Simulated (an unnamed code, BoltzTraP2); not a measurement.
# Carriers in TlCl

Wanted: the gap, valleys, effective masses and constant-relaxation-time transport of TlCl.

Calculated with the unnamed code; DFT LDA, scalar-relativistic, plane waves, PAW.

### Step 1. The structure

The structure is cubic, space group Fm-3m (No. 225). Conventional cell: a = 6.439 Å, b = 6.439 Å, c = 6.439 Å, α = 90.00°, β = 90.00°, γ = 90.00°. Tl has 6 Cl at 3.22 Å nearest. Nearest to Cl lie 6 Tl at 3.22 Å. Farther neighbours and most contacts between anions are not listed.

As a file:

```cif
data_structure
_symmetry_space_group_name_H-M 'P 1'
_symmetry_Int_Tables_number 1
_cell_length_a 4.5531
_cell_length_b 4.5531
_cell_length_c 4.5531
_cell_angle_alpha 60.000
_cell_angle_beta 60.000
_cell_angle_gamma 60.000
_cell_volume 66.74
loop_
_atom_site_label
_atom_site_type_symbol
_atom_site_fract_x
_atom_site_fract_y
_atom_site_fract_z
_atom_site_occupancy
Tl1 Tl 0.00000 0.00000 0.00000 1
Cl2 Cl 0.50000 0.50000 0.50000 1
```

### Step 2. A first look on a coarse mesh

A coarse mesh with broad smearing shows cheaply whether there is a gap and how far the cell is from rest. The later settings follow from it.

File input.yaml:

```yaml
crystal:
  lattice:
    - [0.0, 3.219551, 3.219551]
    - [3.219551, 0.0, 3.219551]
    - [3.219551, 3.219551, 0.0]
  atoms:
    - { symbol: Tl, position: [0.0, 0.0, 0.0] }
    - { symbol: Cl, position: [0.5, 0.5, 0.5] }
kpoints:
  mp_grid: { grid: [6, 6, 6] }
hamiltonian:
  xc: lda
scf:
  occupations: { method: gaussian, width: 0.1 }
output:
  forces: true
  stress: true
  eigenvalues: true
```

Run with:

```console
$ dft run input.yaml --threads 2 --pin off --max-ram 5120MiB --backend cpu --events-out ev --progress --plain --runs-dir out
```

Numbers of over 12 decimals in the logs are rounded to 6 here.

What it wrote:

```text
Engine: dft, aarch64-unknown-linux-gnu
Pseudopotentials: kind: paw
Pseudopotential: Tl, paw, valence charge 13, recommended cutoff 420 eV (normal), Tl.paw
Pseudopotential: Cl, paw, valence charge 7, recommended cutoff 420 eV (normal), Cl.paw
Functional definition: SPW92
  exchange = slater_x
  correlation = pw_c
Crystal: 2 atoms, lattice volume = 66.745 Å³
Basis set: ecut = 420 eV, 1291 PW (Γ)
Bands: 14, of which v1, the nominal top of the filled ones, is band 10 counted from 1 (9 counted from 0)
Symmetry: 48 space group operations
Space group: Fm-3m (ITA 225), of the structure as read, at distance tolerance 4.1e-5 Å
k-points: 16 of 216
Non-local potential: Tl, projectors of the file, l = 0: 2, l = 1: 2, l = 2: 2, l = 3: 1
Non-local potential: Cl, projectors of the file, l = 0: 2, l = 1: 2, l = 2: 2
PAW form: soft (Blöchl's): semilocal exchange-correlation on the pseudo side does not see the compensation charge
PAW frozen core: Tl, regenerated for the run's functional, and the local potential with it (the file was generated under x = pbe(κ = 0.804, μ = 0.219515), c = pbe(β = 0.066725))
PAW frozen core: Cl, regenerated for the run's functional, and the local potential with it (the file was generated under x = pbe(κ = 0.804, μ = 0.219515), c = pbe(β = 0.066725))
PAW one-centre angular grid: Tl, 590 points (default); XC on 64 Gauss nodes
PAW one-centre angular grid: Cl, 110 points (default); XC on 64 Gauss nodes
Initial density: superposition of atomic densities (neutral atoms: chi_scale 0, normalization atom), corrected by the library's trained network
Initial wavefunctions: pseudopotential atomic-orbital guess
Functional: x = slater, c = lda
SCF iter   1: F=—  HF=-12192.354579 eV  |F-HF|=—  |Δ(HF+E_count)|=         —  Δρ=6.12e-3  dr2=3.86e-2  ethr=1.77e-3  ⟨swp⟩=5.3  Hψ=1180  notcnv=0
preconditioner: auto → none  [insulator: Δε(μ)=2.040 eV  Ē_g=12.731 eV  σ=0.100 eV  W_gap=1.00  n_scr=14 (ndim 8)  ℏωp=20.3 eV  f_vac=0.074  D(μ)=0.00/eV (n_scr^D=0)  ε∞_Penn≈3.5]
SCF iter   2: F=—  HF=-12192.341472 eV  |F-HF|=—  |Δ(HF+E_count)|=   1.31e-2  Δρ=2.81e-3  dr2=4.30e-3  ethr=1.93e-4  ⟨swp⟩=2.2  Hψ=435  notcnv=0
SCF iter   3: F=—  HF=-12192.340161 eV  |F-HF|=—  |Δ(HF+E_count)|=   1.31e-3  Δρ=9.98e-4  dr2=4.85e-4  ethr=2.15e-5  ⟨swp⟩=2.0  Hψ=384  notcnv=0
SCF iter   4: F=—  HF=-12192.340007 eV  |F-HF|=—  |Δ(HF+E_count)|=   1.54e-4  Δρ=3.11e-4  dr2=4.19e-5  ethr=2.43e-6  ⟨swp⟩=1.0  Hψ=224  notcnv=0
SCF iter   5: F=—  HF=-12192.339998 eV  |F-HF|=—  |Δ(HF+E_count)|=   8.81e-6  Δρ=3.85e-5  dr2=5.72e-7  ethr=2.10e-7  ⟨swp⟩=2.1  Hψ=382  notcnv=0
SCF iter   6: F=-12192.339998 eV  HF=-12192.339998 eV  |F-HF|=6.68e-10  |Δ(HF+E_count)|=   8.92e-8  Δρ=2.76e-6  dr2=4.94e-9  ethr=5.00e-10  ⟨swp⟩=5.1  Hψ=1050  notcnv=0
SCF 1 converged in 6 iterations: F = -12192.339998 eV  dr2 = 4.94e-9
  greatest PAW one-centre occupation: 0.967 electrons in one spin orbital (limit 2), on the Tl atom at site 0 (counted from 0), in its partial waves of l = 2
SCF converged after 6 iterations
Free energy (F): -12192.339998 eV
Harris-Foulkes:  -12192.339998 eV  (|F-HF|=6.68e-10)
Internal energy: -12192.339998 eV  (E = F + TS)
E sigma→0 (E₀):  -12192.339998 eV
Fermi energy:    4.444219 eV
--- Per-component energies (eV) ---
  E_band       = -76.263490
  E_kinetic    = 490.716998
  E_local      = -1355.481267  (includes V_loc(G=0)·N_el)
  E_nonlocal   = 352.309474
  E_hartree    = 484.371981
  E_xc         = -333.998093
  E_vxc        = -263.165322  (∫ρ·V_xc dr)
  E_paw        = -10490.964072  (= ΣΔE_a)
  E_vpaw       = -269.389483  (= ΣTr[D̂ρ^β])
  E_aug_tail   = 0.000132  (compensation charges beyond the density's cutoff)
  E_ewald      = -1339.344082
  E_core_change = 0.048931  (= ΣΔE_core)
  E_smearing   = -0.000000  (= −TS)
  E_closure    = -0.000000  (closes the sum)
  Σ components = -12192.339998   (vs F -12192.339998, Δ=0.00e0)
--- Forces (eV/Å), atoms counted from 1 ---
  atom   1  Tl    -0.00000000     0.00000000     0.00000000
  atom   2  Cl     0.00000000    -0.00000000     0.00000000
  max |Σ_I F_I| component: 7.26e-30 eV/Å
--- Stress (GPa, compression-positive) ---
       -2.530261       0.000000       0.000000
       -0.000000      -2.530261      -0.000000
       -0.000000       0.000000      -2.530261
  P = ⅓ Tr σ = -2.5303 GPa (-25.303 kbar)
--- Band table (eV; the first three rows and the last of 16) ---
  k-point 0: bands = [... 6 lower, -0.7950, 1.5566, 1.5566, 1.5566, 10.1158, 10.1158, 10.1158, 12.0619]
  k-point 1: bands = [... 6 lower, -1.1056, 1.5967, 1.5967, 1.9992, 8.3630, 9.3375, 9.3375, 11.7578]
  k-point 2: bands = [... 6 lower, -1.5635, 1.6830, 1.6830, 2.8338, 6.4223, 8.3398, 8.3398, 11.9297]
  k-point 15: bands = [... 6 lower, -0.7785, 0.4714, 0.8746, 2.1120, 8.0201, 8.1674, 8.4208, 11.5912]
```

It took 0.62 s on 2 threads of Arm Neoverse V1, shared host; peak memory 0.28 GiB; 1.1 s of CPU time.

Numbers from this step:

```yaml
free_energy: -12192.3400 eV
pressure: -2.530 GPa
energy_per_atom: -6096.1700 eV
volume_per_atom: 33.37 Å³
vbm_k: 0, 0, -0.5
cbm_k: 0, 0, -0.5
gap_on_the_ground_state_mesh: 2.168 eV
direct_gap_on_the_ground_state_mesh: 2.168 eV
```

The cell starts stretched (-2.5 GPa), and the mesh shows a gap of 2.17 eV.

### Step 3. Relaxation

Gaps and masses hang on the geometry, which is therefore relaxed at this level first.

input.yaml, the sections that differ from step 2:

```yaml
kpoints:
  mp_grid: { grid: [8, 8, 8] }
scf:
  occupations: { method: gaussian, width: 0.02 }
relax:
  adjacent_minimum: "off"
  f_tol: 0.005
  max_steps: 80
  cell: { stress_tol: 0.05 }
# crystal, hamiltonian, output: as in step 2
```

What it wrote:

```text
[...]
Crystal: 2 atoms, lattice volume = 66.745 Å³
Basis set: ecut = 420 eV, 1291 PW (Γ)
Bands: 14, of which v1, the nominal top of the filled ones, is band 10 counted from 1 (9 counted from 0)
Symmetry: 48 space group operations
[...]
k-points: 29 of 512
[...]
SCF iter   1: F=—  HF=-12192.354434 eV  |F-HF|=—  |Δ(HF+E_count)|=         —  Δρ=6.07e-3  dr2=3.77e-2  ethr=1.77e-3  ⟨swp⟩=6.0  Hψ=2194  notcnv=0
[...]
SCF iter   6: F=-12192.340112 eV  HF=-12192.340112 eV  |F-HF|=2.83e-9  |Δ(HF+E_count)|=   1.51e-7  Δρ=3.34e-6  dr2=8.78e-9  ethr=5.00e-10  ⟨swp⟩=5.0  Hψ=1860  notcnv=0
SCF 1 converged in 6 iterations: F = -12192.340112 eV  dr2 = 8.78e-9
[...]
relax step   1: F+E_penalty+E_count = -12192.34011221 eV  Δ(F+E_penalty+E_count) = +0.000e0 eV  max|allowed force component| = 8.415e-30 eV/Å  Δτ_max = 0.0000 Å  P = -2.533 GPa  Ω = 66.745 Å³  (6 SCF iters, dr2 threshold 1.00e-7 eV, accepted)
Crystal: 2 atoms, lattice volume = 61.834 Å³
Basis set: ecut = 420 eV, 1243 PW (Γ)
[...]
iter 1 solved again at ethr=6.40e-5 eV; its pass at ethr=3.10e-3 eV (dr2=1.28e-2 eV) is discarded
[...]
SCF iter   6: F=-12192.397096 eV  HF=-12192.397096 eV  |F-HF|=3.82e-11  |Δ(HF+E_count)|=   7.89e-8  Δρ=1.02e-6  dr2=6.72e-10  ethr=6.77e-10  ⟨swp⟩=3.0  Hψ=1312  notcnv=0
SCF 2 converged in 6 iterations: F = -12192.397096 eV  dr2 = 6.72e-10
relax step   2: F+E_penalty+E_count = -12192.39709560 eV  Δ(F+E_penalty+E_count) = -5.698e-2 eV  max|allowed force component| = 3.714e-30 eV/Å  Δτ_max = 0.0000 Å  P = -1.028 GPa  Ω = 61.834 Å³  energy of the carried Pulay correction = +4.693e-4 eV  (6 SCF iters, dr2 threshold 2.00e-7 eV, accepted)
Crystal: 2 atoms, lattice volume = 58.878 Å³
Basis set: ecut = 420 eV, 1139 PW (Γ)
[...]
SCF iter   5: F=-12192.404580 eV  HF=-12192.404580 eV  |F-HF|=2.95e-8  |Δ(HF+E_count)|=   3.49e-7  Δρ=1.27e-5  dr2=5.77e-8  ethr=1.00e-9  ⟨swp⟩=5.0  Hψ=1925  notcnv=0
SCF 3 converged in 5 iterations: F = -12192.404580 eV  dr2 = 5.77e-8
relax step   3: F+E_penalty+E_count = -12192.40458017 eV  Δ(F+E_penalty+E_count) = -7.485e-3 eV  max|allowed force component| = 5.982e-30 eV/Å  Δτ_max = 0.0000 Å  P = +0.316 GPa  Ω = 58.878 Å³  energy of the carried Pulay correction = +7.697e-4 eV  (5 SCF iters, dr2 threshold 2.00e-7 eV, accepted)
[...]
relax step   4: F+E_penalty+E_count = -12192.40512095 eV  Δ(F+E_penalty+E_count) = -5.408e-4 eV  max|allowed force component| = 3.188e-30 eV/Å  Δτ_max = 0.0000 Å  P = +0.003 GPa  Ω = 59.492 Å³  energy of the carried Pulay correction = +7.062e-4 eV  (4 SCF iters, dr2 threshold 2.00e-7 eV, accepted)
[...]
SCF iter   6: F=-12192.404503 eV  HF=-12192.404503 eV  |F-HF|=1.82e-12  |Δ(HF+E_count)|=  3.27e-11  Δρ=8.87e-8  dr2=1.14e-12  ethr=1.00e-12  ⟨swp⟩=5.1  Hψ=1552  notcnv=0
SCF 5 converged in 6 iterations: F = -12192.404503 eV  dr2 = 1.14e-12
relax step   5: F+E_penalty+E_count = -12192.40450321 eV  Δ(F+E_penalty+E_count) = +6.177e-4 eV  max|allowed force component| = 4.059e-30 eV/Å  Δτ_max = 0.0000 Å  P = -0.002 GPa  Ω = 59.492 Å³  stress off target by 2.29e-3 GPa  SCF on the basis re-selected at this cell (its energy is not comparable with the rows above)  (6 SCF iters)
basis re-selected at this cell: Δ(F+E_penalty+E_count) = +6.177e-4 eV, ΔP = -0.005 GPa vs the last step (what re-selecting the basis moved, of the pressure what is left beyond the Pulay correction that the steps carried, after the strain that the cell walked since its last selection, with what the two solves' SCF thresholds leave and, on support functions, any second-order correction that the steps lacked; it is no measure of the basis error at this ecutwfc). The dense FFT grid was sized anew with the basis: this SCF ran on 30×30×30 points, the steps before it on 32×32×32, so part of this shift can come from that change (see relax.cell in the input reference). [rest of the remark cut]
SCF converged after 6 iterations
Free energy (F): -12192.404503 eV
[...]
Internal energy: -12192.404503 eV  (E = F + TS)
E sigma→0 (E₀):  -12192.404503 eV
Fermi energy:    5.783610 eV
[...]
--- Stress (GPa, compression-positive) ---
       -0.002287      -0.000000      -0.000000
       -0.000000      -0.002287      -0.000000
       -0.000000      -0.000000      -0.002287
  P = ⅓ Tr σ = -0.0023 GPa (-0.023 kbar)
--- Band table (eV; the first three rows and the last of 29) ---
  k-point 0: bands = [... 6 lower, 0.4608, 2.4622, 2.4622, 2.4622, 11.9017, 11.9017, 11.9017, 13.3331]
  k-point 1: bands = [... 6 lower, 0.1372, 2.4970, 2.4970, 2.8673, 10.5068, 11.2364, 11.2364, 13.2145]
  k-point 2: bands = [... 6 lower, -0.4081, 2.5850, 2.5850, 3.6576, 8.7069, 10.2292, 10.2292, 13.1639]
  k-point 28: bands = [... 6 lower, 0.1174, 1.3963, 1.3963, 3.7256, 8.9452, 9.6891, 9.6891, 14.4535]
--- Relaxed structure (4 steps of the walk, 4 accepted, 1 SCFs on fresh bases) ---
  F+E_penalty+E_count = -12192.40450321 eV   max|allowed force component| = 4.059e-30 eV/Å   (the final SCF, on the basis selected at the relaxed cell)
  cell:  # Å, volume = 59.4916 Å³
    - [0, 3.098432, 3.098432]
    - [3.098432, 0, 3.098432]
    - [3.098432, 3.098432, 0]
  atoms:
    - { symbol: Tl, position: [0, 0, 0] }
    - { symbol: Cl, position: [0.5, 0.5, 0.5] }
```

The job ended after 4.4 s (2 threads; peak memory 0.33 GiB).

The steps of the relaxation:

```csv
step,energy less that of the first step (eV),largest force component (eV/Å),pressure (GPa),volume (Å³)
1,0.0000,0.0000,-2.53,66.74
2,-0.0570,0.0000,-1.03,61.83
3,-0.0645,0.0000,0.32,58.88
4,-0.0650,0.0000,0.00,59.49
5*,-0.0644,0.0000,0.00,59.49
```

Relaxation steps marked * repeat the geometry before them on a plane-wave basis chosen anew for their cell, so energy and pressure can jump there.

The run keeps the 48 symmetry operations that it works with, so distortions that break them were not tested.

```csv
"conventional cell, symmetrised",before,after,change
a (Å),6.439,6.197,-3.8 %
b (Å),6.439,6.197,-3.8 %
c (Å),6.439,6.197,-3.8 %
volume (Å³/atom),33.37,29.75,-10.9 %
```

The relaxed structure:

```
Tl Cl
1.0
     0.00000    3.09843    3.09843
     3.09843    0.00000    3.09843
     3.09843    3.09843    0.00000
Tl Cl
1 1
Direct
  0.00000 0.00000 0.00000
  0.50000 0.50000 0.50000
```

This step gave:

* free energy: -12192.4045 eV
* pressure: -0.002287 GPa
* energy per atom: -6096.2023 eV
* volume per atom: 29.75 Å³
* gap on the ground-state mesh: 1.725 eV
* direct gap on the ground-state mesh: 1.725 eV

The relaxation ends with a pressure of 0.00 GPa.

### Step 4. Relaxation

This relaxation starts from the cell in which the run before ended, with a plane-wave basis chosen for that cell.

input.yaml, the sections that differ from step 3:

```yaml
crystal:
  lattice:
    - [0.0, 3.0984315778, 3.0984315778]
    - [3.0984315778, 0.0, 3.0984315778]
    - [3.0984315778, 3.0984315778, 0.0]
  atoms:
    - { symbol: Tl, position: [0.0, 0.0, 0.0] }
    - { symbol: Cl, position: [0.5, 0.5, 0.5] }
# kpoints, hamiltonian, scf, output, relax: as in step 3
```

What it wrote:

```text
[...]
Crystal: 2 atoms, lattice volume = 59.492 Å³
Basis set: ecut = 420 eV, 1211 PW (Γ)
Bands: 14, of which v1, the nominal top of the filled ones, is band 10 counted from 1 (9 counted from 0)
Symmetry: 48 space group operations
[...]
k-points: 29 of 512
[...]
k-point 28: bands = [... 6 lower, 0.1174, 1.3963, 1.3963, 3.7256, 8.9452, 9.6891, 9.6891, 14.4535]
--- Relaxed structure (1 steps of the walk, 1 accepted, 1 SCFs on fresh bases) ---
[...]
cell:  # Å, volume = 59.4916 Å³
    - [0.0, 3.0984315778, 3.0984315778]
    - [3.0984315778, 0.0, 3.0984315778]
    - [3.0984315778, 3.0984315778, 0.0]
  atoms:
    - { symbol: Tl, position: [0.0, 0.0, 0.0] }
    - { symbol: Cl, position: [0.5, 0.5, 0.5] }
[key lines of the parts left out:]
SCF converged after 4 iterations
Free energy (F): -12192.404503 eV
Fermi energy:    5.783610 eV
P = ⅓ Tr σ = -0.0023 GPa (-0.023 kbar)
```

Elapsed: 1.6 s, on 2 threads; peak memory 0.31 GiB.

Little changed from the start: no atom moved by 0.005 Å and no cell edge by 0.1 %.

### Step 5. Tight relaxation

The runs that follow take small differences, which need a base closer to rest than an ordinary relaxation gives.

input.yaml, the sections that differ from step 4:

```yaml
scf:
  occupations: { method: fixed }
relax:
  adjacent_minimum: "off"
  f_tol: 0.001
  max_steps: 60
  cell: { stress_tol: 0.01 }
# crystal, kpoints, hamiltonian, output: as in step 4
```

What it wrote:

```text
[...]
Crystal: 2 atoms, lattice volume = 59.492 Å³
Basis set: ecut = 420 eV, 1211 PW (Γ)
Bands: 14, of which v1, the nominal top of the filled ones, is band 10 counted from 1 (9 counted from 0)
Symmetry: 48 space group operations
[...]
k-points: 29 of 512
[...]
k-point 28: bands = [... 6 lower, 0.1174, 1.3963, 1.3963, 3.7256, 8.9452, 9.6891, 9.6891, 14.4535]
--- Relaxed structure (1 steps of the walk, 1 accepted, 1 SCFs on fresh bases) ---
[...]
cell:  # Å, volume = 59.4916 Å³
    - [0.0, 3.0984315778, 3.0984315778]
    - [3.0984315778, 0.0, 3.0984315778]
    - [3.0984315778, 3.0984315778, 0.0]
  atoms:
    - { symbol: Tl, position: [0.0, 0.0, 0.0] }
    - { symbol: Cl, position: [0.5, 0.5, 0.5] }
[key lines of the parts left out:]
SCF converged after 5 iterations
Free energy (F): -12192.404503 eV
Fermi energy:    4.920944 eV
P = ⅓ Tr σ = -0.0023 GPa (-0.023 kbar)
```

Elapsed: 1.6 s, on 2 threads; peak memory 0.31 GiB.

Little changed from the start: no atom moved by 0.005 Å and no cell edge by 0.1 %.

Numbers from this step:

```yaml
pressure: -0.002286 GPa
```

### Step 6. Band mesh and path

Transport needs the bands over the whole zone. They are solved at fixed density on 18×18×18 points, with empty bands.

input.yaml, the sections that differ from step 5:

```yaml
kpoints:
  mp_grid: { grid: [8, 8, 8] }
  band_path:
    path:
      - [[0.0, 0.0, 0.0], [0.5, 0.0, 0.5], [0.625, 0.25, 0.625]]
      - [[0.375, 0.375, 0.75], [0.0, 0.0, 0.0], [0.5, 0.5, 0.5], [0.5, 0.25, 0.75], [0.5, 0.0, 0.5]]
    npoints: 8
scf:
  occupations: { method: gaussian, width: 0.01 }
  n_extra_bands: 8
output:
  eigenvalues: true
  boltztrap: { nscf_kmesh: [18, 18, 18] }
checkpoint:
  read: start.run
  write: ck
  compress: false
  write_wavefunctions: false
  write_every: 100000
# crystal, hamiltonian: as in step 5
# relax: removed
```

What it wrote:

```text
[...]
Crystal: 2 atoms, lattice volume = 59.492 Å³
Basis set: ecut = 420 eV, 1211 PW (Γ)
Bands: 18, of which v1, the nominal top of the filled ones, is band 10 counted from 1 (9 counted from 0)
Symmetry: 48 space group operations
[...]
k-points: 29 of 512
[...]
SCF iter   3: F=-12192.404503 eV  HF=-12192.404503 eV  |F-HF|=4.91e-11  |Δ(HF+E_count)|=  8.55e-11  Δρ=3.85e-7  dr2=5.22e-11  ethr=1.14e-12  ⟨swp⟩=1.0  Hψ=1410  notcnv=0
SCF 1 converged in 3 iterations: F = -12192.404503 eV  dr2 = 5.22e-11
[...]
NSCF: frozen V_eff on 50 k-points
[...]
SCF converged after 3 iterations
Free energy (F): -12192.404503 eV
[...]
Internal energy: -12192.404503 eV  (E = F + TS)
E sigma→0 (E₀):  -12192.404503 eV
Fermi energy:    5.783608 eV
[...]
--- Band table (eV; the first three rows and the last of 29) ---
  k-point 0: bands = [... 6 lower, 0.4608, 2.4622, 2.4622, 2.4622, 11.9017, 11.9017, 11.9017, 13.3331, ... 4 higher]
  k-point 1: bands = [... 6 lower, 0.1372, 2.4970, 2.4970, 2.8673, 10.5068, 11.2364, 11.2364, 13.2145, ... 4 higher]
  k-point 2: bands = [... 6 lower, -0.4081, 2.5850, 2.5850, 3.6576, 8.7069, 10.2292, 10.2292, 13.1639, ... 4 higher]
  k-point 28: bands = [... 6 lower, 0.1174, 1.3963, 1.3963, 3.7256, 8.9452, 9.6891, 9.6891, 14.4535, ... 4 higher]
```

Run time: 3.9 s. Hardware: 2 threads; peak memory 0.34 GiB; 7.5 s of CPU time.

Electronic bands along the path, in eV, zero at the Fermi level of the run; v1 is the highest filled band, c1 the lowest empty one:

```csv
point,v4,v3,v2,v1,c1,c2,c3,c4
Γ,-5.32,-3.32,-3.32,-3.32,6.12,6.12,6.12,7.55
halfway,-5.94,-3.59,-3.59,-2.25,2.74,5.22,5.22,5.70
X,-4.87,-4.81,-3.90,-3.90,3.99,4.91,5.38,5.38
halfway,-5.24,-4.79,-3.81,-3.39,3.96,4.20,5.11,5.96
U,-5.80,-4.59,-3.59,-2.59,3.14,3.89,4.53,6.93
jump to K,-5.80,-4.59,-3.59,-2.59,3.14,3.89,4.53,6.93
halfway,-6.24,-3.70,-3.06,-1.72,2.34,4.00,4.29,8.31
Γ,-5.32,-3.32,-3.32,-3.32,6.12,6.12,6.12,7.55
halfway,-6.19,-3.20,-3.20,-2.13,2.92,4.45,4.45,7.38
L,-6.74,-3.06,-3.06,-0.86,0.86,3.46,3.46,8.29
halfway,-6.37,-3.81,-3.45,-1.67,1.93,3.81,3.90,8.66
W,-5.67,-4.39,-4.39,-2.06,3.16,3.91,3.91,8.67
halfway,-5.38,-4.73,-4.04,-2.90,3.93,4.21,4.24,6.69
X,-4.87,-4.81,-3.90,-3.90,3.99,4.91,5.38,5.38
```

The electronic bands as a text plot (rows in eV, shown from -6.7 to 5.3 only):

```
    5.0 |     ++++++++ ++          ++      +                   +
    4.5 |             +  ++     +++++    ++ +                 +++
    4.0 |  ++      ++++++++++++++          + ++       +++++++++++
    3.5 |         +      +                     +++++++      +
    3.0 |    +  ++        +      ++         +            +++
    2.5 |     ++           +    +                      ++
    2.0 |                   ++++             ++       +
    1.5 |                                      +     +
    1.0 |                                       +++++
    0.5 |
    0.0 |
   -0.5 |
   -1.0 |                                       *****
   -1.5 |                   *****            ***     **
   -2.0 |                  *     **         *          *****
   -2.5 |  *******        *        **      *                *
   -3.0 | *             **  **********  *** *********        **
   -3.5 |**********   ** ***    ************        ****       *
   -4.0 |         *******   ****                      ***   *****
   -4.5 |                ***                             *****
   -5.0 |            ****                                     ***
   -5.5 |****     ***   **           ******               ****
   -6.0 |    *****        **     ****      **          ***
   -6.5 |                   *****            **********
         Γ           X  U|K            Γ         L        W     X
```

On this path the gap is direct, 1.73 eV, with the valence top at L and the conduction bottom at L.

[end of part 1 of 2]

[Launcher and loader lines and one remark on files are left out of these logs.]

[Logs are printed without paths, hosts, clocks, repeated set-up lines and the standing remarks that a program may print on its own settings, such as how far it seeks lower states.]

[Hosts, paths, dates, database ids (printed as entryN), source tags and the programs' standing remarks are cut or masked in the printed files.]
